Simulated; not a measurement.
# CaMg3Si4O12 (C2): Ca_Mg (site 2), q = −1, part 2 of 2

Wanted: the geometry of Ca_Mg (site 2) at charge −1 in CaMg3Si4O12 (C2), and the states that it brings. We take a cell of 80 host atoms with 1 Mg taken out and 1 Ca put in.

Plane-wave PAW DFT, PBEsol; relaxation and single points of a defect supercell at fixed charge in a uniform background.

So far: Starting point; Relaxation, PBEsol.

## Step 2: Relaxation, PBEsol (continued)

Level of this step: plane-wave PAW DFT, PBEsol; relaxation of all atoms of a defect supercell at fixed charge in a uniform background.

Relaxation path:

```
step  energy less that of the first step (eV)  largest force component (eV/Å)
   1                                   0.0000                          5.4386
   2                                  -2.4089                          2.6637
   3                                  -3.5619                          0.8809
   4                                  -3.7893                          0.1357
   5                                  -3.7977                          0.0497
   6                                  -3.7983                          0.0055
```

The atoms that moved most (Å, from the sites as typed, ahead of the random displacement, the mean shift of all atoms taken out):

```
atom      dx      dy      dz  length
Ca13  -0.001  -0.397   0.000   0.397
 O50  -0.072   0.071  -0.217   0.239
 O55   0.071   0.070   0.215   0.236
 O77  -0.007   0.140   0.035   0.144
 O73   0.007   0.138  -0.034   0.143
Si17  -0.036   0.021  -0.084   0.094
Si21   0.035   0.020   0.084   0.093
 O68  -0.018  -0.070  -0.005   0.072
```

The largest force component ends at 0.0055 eV/Å, within the tolerance of 0.02 eV/Å. The energy fell by 3.80 eV, counted from the randomly displaced start.

Neighbours of Ca13 at the end:

```
atom  distance (Å)
 O55         2.307
 O50         2.309
 O43         2.333
 O46         2.333
 O77         2.525
 O73         2.527
 O69         2.708
 O65         2.709
```

## Step 3: Single point on the relaxed structure

The relaxed structure is kept and the sampling changed to a 2×2×2 shifted mesh. This run also reports how far each state near the gap is spread, and the spin density at the nuclei.

The sampling is now a 2×2×2 shifted mesh.

The input, qm1_M1.point/input.yaml:

```yaml
crystal:
  checkpoint: "../qm1_M1.relax.run"
  host: checkpoint
total_charge: -1
basis:
  ecutwfc: 420
  xc_grid: 2
hamiltonian:
  xc: pbesol
kpoints:
  mp_grid: { grid: [2, 2, 2], shift: [0.5, 0.5, 0.5] }
magnetization:
  spin_polarized: true
  initial_magnetization: 1
  spin_locking: { lock_magnetization: hard }
scf:
  occupations: { method: fermi_dirac, width: 0.01 }
  max_iter: 80
output:
  forces: true
  eigenvalues: true
  charged_corrections:
    epsilon: [[2.95, 0.0, 0.03], [0.0, 2.96, 0.0], [0.03, 0.0, 3.03]]
    static_epsilon: [[8.32, 0.0, -0.49], [0.0, 8.02, 0.0], [-0.49, 0.0, 7.21]]
    defect_position: [0.372296, 0.627704, 0.372296]
  eigenstates: { localisation: true }
  populations: true
  efg: {}
  band_densities: [{ bands: [v1, v1] }, { bands: [c1, c1] }]
  write_density: true
  write_potential: true
  volumetric_format: npy
  elf: true
checkpoint:
  read: "../qm1_M1.relax.run"
  write: "../qm1_M1.point.run"
  compress: false
  write_wavefunctions: false
  write_every: 100000
```

On the command line:

```console
$ dft run input.yaml --threads 4 --pin off --max-ram 7536MiB --backend cpu --events-out ev --progress --plain --runs-dir out
```

Numbers of over 12 decimals in the logs are rounded to 6 here.

What it wrote:

```text
[...]
crystal.checkpoint: the structure is that of <dir>, a `relax` run, at its step 6: its result, under pbesol at a charge of -1 e; 80 atoms read, 0 with a starting moment; crystal.structure_sha256 for this input is
[...]
Crystal: 80 atoms, lattice volume = 867.851 Å³
Basis set: ecut = 420 eV, 16945 PW (Γ), exchange–correlation on 144×144×180 points (8 copies of the dense FFT grid, shifted against one another)
Bands: 337, of which v1, the nominal top of the filled ones, is band 257 counted from 1 (256 counted from 0)
Symmetry: 1 space group operations
[...]
k-points: 4 of 8 (time reversal used)
[...]
Stability of the state it starts from, as read at its close in the collinear treatment: not read negative (Ritz values of 1 − χ₀K, real part plus size of imaginary part, from 1.1 to 1.8, by its mixing steps under no symmetry); [...]
Starting moments: Σ|m| = 1 μB on 80 of 80 sites; this step starts from the density that it was given
[...]
iter 1 solved again at ethr=1.04e-6 eV; its pass at ethr=3.10e-3 eV (dr2=5.35e-3 eV) is discarded
[...]
SCF iter   8: F=-66967.370069 eV  HF=-66967.370069 eV  |F-HF|=3.49e-10  |Δ(HF+E_count)|=   6.80e-9  Δρ=2.53e-7 (↑2.23e-7 ↓2.53e-7)  dr2=1.79e-9  dr2_m=6.65e-11  M=1.000 μB ∫|m|=1.026 μB  ethr=2.85e-12  ⟨swp⟩=6.6  Hψ=12776  notcnv=0
SCF 1 converged in 8 iterations: F = -66967.370069 eV  dr2 = 1.79e-9
[...]
SCF converged after 8 iterations
[...]
Magnetization: 1.0000 μB (257.0000 up, 256.0000 down)
Absolute magnetization: 1.0264 μB (∫|ρ↑−ρ↓|, with the PAW one-centre terms)
[...]
Per-site moments (μB) at R_I (Å): [(0.00285288, 0.940688), (0.00326424, 0.940812), (0.00289905, 0.940352), [... 77 left out ...]
Free energy (F): -66967.370069 eV
[...]
Internal energy: -66967.370069 eV  (E = F + TS)
E sigma→0 (E₀):  -66967.370069 eV
Fermi energy:    11.256783 (↑ 11.632344, ↓ 8.427038) eV
[...]
--- Forces (eV/Å), atoms counted from 1 ---
  atom   1  Ca     0.00263236     0.01937005    -0.00237107
  atom   2  Ca    -0.00130032    -0.00392498     0.01523577
  [... 4 atoms left out ...]
  atom   7  Mg    -0.00599236    -0.00032435     0.01140234
  [... 5 atoms left out ...]
  atom  13  Ca     0.00219567     0.00297312    -0.00343442
  [... 29 atoms left out ...]
  atom  43  O     -0.00027327    -0.00625766    -0.00318525
  [... 2 atoms left out ...]
  atom  46  O     -0.01017397    -0.01188002     0.01456196
  [... 3 atoms left out ...]
  atom  50  O     -0.00819147    -0.01690185     0.01529351
  [... 4 atoms left out ...]
  atom  55  O      0.00753135    -0.01005680    -0.00082622
  [... 9 atoms left out ...]
  atom  65  O      0.01175469     0.01045667    -0.01296611
  [... 3 atoms left out ...]
  atom  69  O     -0.00063907    -0.00777994     0.01424518
  [... 3 atoms left out ...]
  atom  73  O      0.00249550     0.01497412    -0.01668632
  [... 3 atoms left out ...]
  atom  77  O     -0.00034200     0.00837960    -0.00348212
  [... 3 atoms left out ...]
  max |Σ_I F_I| component: 4.37e-5 eV/Å
--- PAW observables at the nuclei: V_zz in 10²¹ V/m², potentials from the cell's mean, atoms counted from 1 ---
  [... 12 lines on atoms farther from the defect left out ...]
  atom   7  Mg V_zz =    -0.597383   η = 0.9220   by run symmetry: allowed
            electrostatic potential = -1103.291120 V   contact ρ = 7761.574711 e/Å³   contact ρ_s (e/Å³): all electrons +0.122932, valence +0.122345
  [... 10 lines on atoms farther from the defect left out ...]
  atom  13  Ca V_zz =    +4.212046   η = 0.7504   by run symmetry: allowed
[...]
atom  43  O  V_zz =    +4.827836   η = 0.2370   by run symmetry: allowed
[...]
atom  46  O  V_zz =    +4.825044   η = 0.2490   by run symmetry: allowed
[...]
atom  50  O  V_zz =    +5.112737   η = 0.0548   by run symmetry: allowed
[...]
atom  55  O  V_zz =    +5.113514   η = 0.0635   by run symmetry: allowed
[...]
atom  65  O  V_zz =    +7.942775   η = 0.2340   by run symmetry: allowed
[...]
atom  69  O  V_zz =    +7.907651   η = 0.2368   by run symmetry: allowed
[...]
atom  73  O  V_zz =    +7.719813   η = 0.1522   by run symmetry: allowed
[...]
atom  77  O  V_zz =    +7.692412   η = 0.1469   by run symmetry: allowed
[...]
F Makov-Payne    = n/a  (the rows are of the electrons' constant alone; dft place-levels tells what screens the charge)
[...]
--- Band table (eV; the first three rows and the last of 8) ---
[...]
[... further k-points left out ...]
--- Löwdin populations: 80 sites ---
  site symbol       q [e]    m [muB]
     0     Ca      8.2690     0.0289
     1     Ca      8.2756     0.0340
  [... 4 atoms left out ...]
     6     Mg      8.4103     0.0080
  [... 5 atoms left out ...]
    12     Ca      8.2640     0.0210
  [... 29 atoms left out ...]
    42      O      7.0480     0.0039
  [... 2 atoms left out ...]
    45      O      7.0481     0.0039
  [... 3 atoms left out ...]
    49      O      7.0021     0.0038
  [... 4 atoms left out ...]
    54      O      7.0024     0.0039
  [... 9 atoms left out ...]
    64      O      6.8386     0.0045
  [... 3 atoms left out ...]
    68      O      6.8383     0.0044
  [... 3 atoms left out ...]
    72      O      6.8397     0.0051
  [... 3 atoms left out ...]
    76      O      6.8397     0.0048
  [... 3 atoms left out ...]
  spilling = 0.011970 (of n_electrons = 513.000000)
--- Band densities, each state counted as filled ---
  window                                       electrons  max residual (eV)  cut levels
  bands: [v1, v1]                    1.000000 + 1.000000             3.3e-4           0
  bands: [c1, c1]                    1.000000 + 1.000000             4.3e-4           0
```

It took 4.5 min on 4 threads of Arm Neoverse V1, shared host; peak memory 5.7 GiB; 17 min of CPU time.

Under PBEsol at a 2×2×2 shifted mesh the largest force component on this structure is 0.04 eV/Å.

From eigenstates.tsv, first k-point; energies on the run's zero. The participation number counts the atoms that a state is spread over, of 80; bands count from 0.

| spin | band | energy (eV) | occupation | participation | largest share on | share |
| --- | --- | --- | --- | --- | --- | --- |
| down | 250 | 5.581 | 1.00 | 22.8 | O59 | 0.10 |
| down | 251 | 5.622 | 1.00 | 31.4 | O60 | 0.08 |
| down | 252 | 5.688 | 1.00 | 18.8 | O56 | 0.12 |
| down | 253 | 5.699 | 1.00 | 18.8 | O55 | 0.11 |
| down | 254 | 5.754 | 1.00 | 13.4 | O64 | 0.16 |
| down | 255 | 5.770 | 1.00 | 16.6 | O50 | 0.10 |
| down | 256 | 11.059 | 0.00 | 63.3 | Mg16 | 0.04 |
| down | 257 | 12.298 | 0.00 | 26.2 | Mg16 | 0.14 |
| down | 258 | 12.521 | 0.00 | 23.0 | Mg15 | 0.14 |
| down | 259 | 12.760 | 0.00 | 23.8 | Ca13 | 0.16 |
| down | 260 | 12.791 | 0.00 | 40.6 | Ca13 | 0.09 |
| up | 251 | 5.614 | 1.00 | 31.3 | O60 | 0.08 |
| up | 252 | 5.678 | 1.00 | 18.5 | O56 | 0.12 |
| up | 253 | 5.690 | 1.00 | 18.3 | O55 | 0.11 |
| up | 254 | 5.745 | 1.00 | 13.4 | O64 | 0.16 |
| up | 255 | 5.762 | 1.00 | 16.5 | O50 | 0.10 |
| up | 256 | 10.940 | 1.00 | 57.6 | Mg16 | 0.05 |
| up | 257 | 12.082 | 0.00 | 18.9 | Mg16 | 0.18 |
| up | 258 | 12.329 | 0.00 | 17.3 | Mg15 | 0.17 |
| up | 259 | 12.673 | 0.00 | 40.6 | Ca13 | 0.07 |
| up | 260 | 12.725 | 0.00 | 28.5 | Ca13 | 0.14 |
| up | 261 | 12.896 | 0.00 | 17.4 | Ca3 | 0.15 |

Löwdin populations of the atoms near the centre, and their excess over far atoms of the same element, which can also hold differences between inequivalent host sites (the log counts sites from 0):

| atom | distance from the centre (Å) | electrons | excess |
| --- | --- | --- | --- |
| Ca13 | 0.40 | 8.264 | -0.010 |
| O43 | 2.03 | 7.048 | 0.066 |
| O46 | 2.03 | 7.048 | 0.066 |
| O55 | 2.26 | 7.002 | 0.021 |
| O50 | 2.27 | 7.002 | 0.020 |
| O77 | 2.84 | 6.840 | -0.142 |
| O73 | 2.84 | 6.840 | -0.142 |
| O65 | 2.95 | 6.839 | -0.143 |

The atoms' spheres hold 0.28 of the 1 μB, none over 0.02 μB.

Isotropic hyperfine couplings from the contact spin densities (Fermi contact term with core polarisation, no dipolar part), the largest:

| atom | isotope | distance from the centre (Å) | contact spin density (e/Å³) | A (MHz) |
| --- | --- | --- | --- | --- |
| O49 | 17O | 6.04 | 0.579 | -52.0 |
| O51 | 17O | 3.75 | 0.561 | -50.4 |
| O70 | 17O | 6.39 | 0.560 | -50.3 |
| O54 | 17O | 3.75 | 0.560 | -50.3 |
| O67 | 17O | 6.40 | 0.557 | -50.1 |
| O76 | 17O | 5.17 | 0.552 | -49.6 |
| O80 | 17O | 5.17 | 0.547 | -49.1 |
| O56 | 17O | 6.05 | 0.546 | -49.1 |
| O78 | 17O | 4.48 | 0.541 | -48.6 |
| O66 | 17O | 4.10 | 0.531 | -47.7 |

Spin density in the ac plane at fractional y = 0.628, through the centre, with atoms of Ca and Mg and Si and O within 0.45 Å of it.

Values in units of 1e-2 e/Å³, 13 rows by 16 columns, each cell a mean:
```
0.0 0.1 0.1 0.6 0.6 0.2 0.0 0.0 0.1 0.0 0.0 0.0 0.1 0.2 0.1 0.0
0.0 0.0 0.1 0.6 1.0 0.5 0.3 0.1 0.0 0.1 0.1 0.0 0.0 0.0 0.2 0.1
0.1 0.0 0.0 0.1 0.6 1.0 0.8 0.4 0.1 0.1 0.0 0.1 0.0 0.0 0.0 0.1
0.2 0.2 0.1 0.2 0.0 0.3 0.5 0.5 0.3 0.1 0.1 0.1 0.1 0.0 0.2 0.1
0.2 0.3 0.2 0.1 0.1 0.1 0.1 0.1 0.1 0.2 0.3 0.2 0.1 0.1 0.1 0.0
0.1 0.2 0.2 0.1 0.0 0.0 0.0 0.0 0.1 0.1 0.2 0.2 0.2 0.1 0.1 0.1
0.1 0.1 0.0 0.1 0.1 0.0 0.0 0.0 0.0 0.0 0.0 0.1 0.2 0.2 0.1 0.0
0.0 0.0 0.0 0.1 0.1 0.0 0.0 0.0 0.0 0.0 0.0 0.0 0.0 0.1 0.1 0.1
0.1 0.0 0.0 0.0 0.0 0.1 0.0 0.0 0.0 0.0 0.0 0.0 0.0 0.0 0.1 0.1
0.2 0.1 0.0 0.1 0.0 0.1 0.1 0.1 0.0 0.0 0.0 0.0 0.0 0.0 0.1 0.1
0.2 0.2 0.1 0.1 0.0 0.1 0.1 0.1 0.1 0.1 0.1 0.1 0.1 0.1 0.2 0.0
0.2 0.3 0.3 0.2 0.1 0.1 0.1 0.1 0.1 0.2 0.2 0.2 0.1 0.2 0.2 0.1
0.1 0.1 0.2 0.3 0.1 0.2 0.1 0.1 0.1 0.0 0.1 0.2 0.2 0.2 0.2 0.1
```
Columns run along a (10.3 Å), rows up along c (13.2 Å). Atoms in or near the plane, at fractional coordinates: Ca at (0.90, 0.40), Ca at (0.90, 0.90), Ca at (0.35, 0.35), Mg at (0.37, 0.87), Si at (0.30, 0.11), Si at (0.30, 0.60), O at (0.06, 0.46), O at (0.06, 0.96).

Electrostatic potential energy in the ac plane at fractional y = 0.628, through the centre, with atoms of Ca and Mg and Si and O within 0.45 Å of it. With pseudopotentials it is smooth inside the atoms' cores, unlike the true potential.

Ten even steps from '0' (-40 eV) to '9' (12 eV), each cell a mean:
```
63479999888899999976899877889
99899998754689999987799741247
89999998610048999999999840003
78999999851016898999999984113
89998899987667886689999999877
99996348999999999889999987899
99999646899999999999999984369
99999863368999999999999997458
68999861005899999999999997413
37899986324799999999999998520
57899999865799999999999999875
42599999985699999999999999998
73379999899999999987899877889
99899987556899999987799731258
89999986200379999999999840004
78999998400048998999999984113
89999889863357997689999999877
99998437998888999889999987899
99999755899999999999999984369
99999863358999999999999997458
68999861004899999999999997313
37899986324799999999999998520
57899999865799999999999999875
33699999985589999999999999998
```
Columns run along a (10.3 Å; values clipped at the 3rd and 97th percentile), rows up along c (13.2 Å). Atoms in or near the plane, at fractional coordinates: Ca at (0.90, 0.40), Ca at (0.90, 0.90), Ca at (0.35, 0.35), Mg at (0.37, 0.87), Si at (0.30, 0.11), Si at (0.30, 0.60), O at (0.06, 0.46), O at (0.06, 0.96).

Valence density in the ac plane at fractional y = 0.628, through the centre, with atoms of Ca and Mg and Si and O within 0.45 Å of it. It is the smooth field of the valence electrons, not physical close to the nuclei.

Ten steps, logarithmic in the rise over the least value, from '_' (0 e/Å³) to '@' (18 e/Å³), each cell a mean:
```
==**++==..________..::--::..____..::====--::....::::....::
..::--::..______..==++--..________..--====--..::==****==::
..______________..##@@@@++..__....__..::::::....==**####++
::______..________--%%@@##::..::--::..__________..==****++
..__..::--==::..______::::....--====--..______......::::::
______::==**++--..____________..------::..____::--==--::..
______..::==++==::..______________......______..--++++==::
..________::----::....__________________________::==++==--
..__________..............____________________....::::--::
::..________..::::----::..____________________..........::
==--::________..--====--::________________________....::--
++**++::________::--++==--..____....::::..____________..--
==****==::______....::--::..____..::====--::....::::....::
..::----..____::--==--::..________..--====--..::++****==::
..____________--++##**++::____....__..::::::..::==####**==
::______....__..==**##**==::..::--::..__________::==****++
..____..--==--::..--++++==::..--====--..______......::::::
______..--++++==::........____..------::..____::--==--::..
________::==++==--..______________......______..--++++==::
..________..::--::::....________________________::==++==--
..__________..............______________________....::::::
::..________....::----::..______________________........::
==--::________..--==++==::__________________________..::--
++**==::________::--++++--..____..::::::..____________..--
```
Columns run along a (10.3 Å), rows up along c (13.2 Å). Atoms in or near the plane, at fractional coordinates: Ca at (0.90, 0.40), Ca at (0.90, 0.90), Ca at (0.35, 0.35), Mg at (0.37, 0.87), Si at (0.30, 0.11), Si at (0.30, 0.60), O at (0.06, 0.46), O at (0.06, 0.96).

From the caveats of place-levels on the PBEsol run of this state at a 2×2×2 shifted mesh, each cut to its opening words:

- charge −1 (1 μB): it parts from the run at its places by a charge that spreads by about 2.6 Å along one vector (1.3 Å or more is wide), by its potential at epsilon [[2.95, 0, [...]
- charge −1 (1 μB): a band-filling correction moves a carrier to the host's band edge, which changes its energy by -0.787 eV
- charge −1 (1 μB): its alignment with the host at atomic sites is doubtful: the mean over the far sites moves by -0.0549 eV from their farther parts to their nearer, more than [...]
- charge −1 (1 μB): its displacements don't fall off away from the defect: farther atoms stand 0.028 Å off the host's places
- charge −1 (1 μB): its moments are held at its close (magnetization.spin_locking), by a field of 0.197 eV a Bohr magneton, and its energy and levels are of the state that this [...]

## Step 4: What came out

```
charge                                                                 : −1
total moment                                                           : 1.00 μB, locked in the input
energy gained in the first finished relaxation of this state as set up : 3.80 eV, from the randomly displaced start
largest displacement from the ideal sites                              : 0.40 Å
neighbours of Ca13                                                     : O 2.31, O 2.31, O 2.33, O 2.33, O 2.53, O 2.53 Å
move of Ca13 off its site                                              : 0.40 Å
states at the filling edge                                             : highest filled above lowest empty
```

What this shows: At charge −1 the cell relaxes by 3.80 eV from its start (a figure that depends in part on that start) in its first finished relaxation; after the last one (PBEsol) atoms stand up to 0.40 Å from the ideal sites. place-levels (PBEsol) holds charge −1 at 1 μB, and puts (0/−1) at 4.85 eV (with band filling) above the valence top, with a gap of 4.79 eV. The energy fell by 3.798 eV from the randomly displaced start; against the sites as typed, Ca13 ends farthest off, by 0.40 Å, once the mean shift is taken out. Against a neutral run at the same places, place-levels reads the difference in charge as wide (2.62 Å where it is widest against the cell, wide from 1.25 Å); the carrier so read can be that of either run. Under PBEsol at a 2×2×2 shifted mesh, the highest filled level lies above the lowest empty one, over k-points or spin channels, under a smearing of 0.01 eV. Under PBEsol at a 2×2×2 shifted mesh, the place-levels run that reads this state adds a band-filling term of -0.79 eV, which it does where it finds carriers beyond a band edge of the host. Under PBEsol the spin or a carrier reads as spread out; as far as it is, those hyperfine couplings shrink as the cell grows and aren't those of a centre alone. What this leaves open: PBEsol makes the gap too small and tends to spread out bound carriers.

[Logs are printed without paths, hosts, clocks, repeated set-up lines and the standing remarks that a program may print on its own settings, such as how far it seeks lower states.]

[Hosts, paths, dates, database ids (printed as entryN), source tags and the programs' standing remarks are cut or masked in the printed files.]

[A defect's name tells the site on which it was built; relaxed atoms can leave that site.]

[For some hosts the program warned that the k-mesh of the response run may be too coarse for force constants and the static dielectric constant; such warnings are not shown here.]
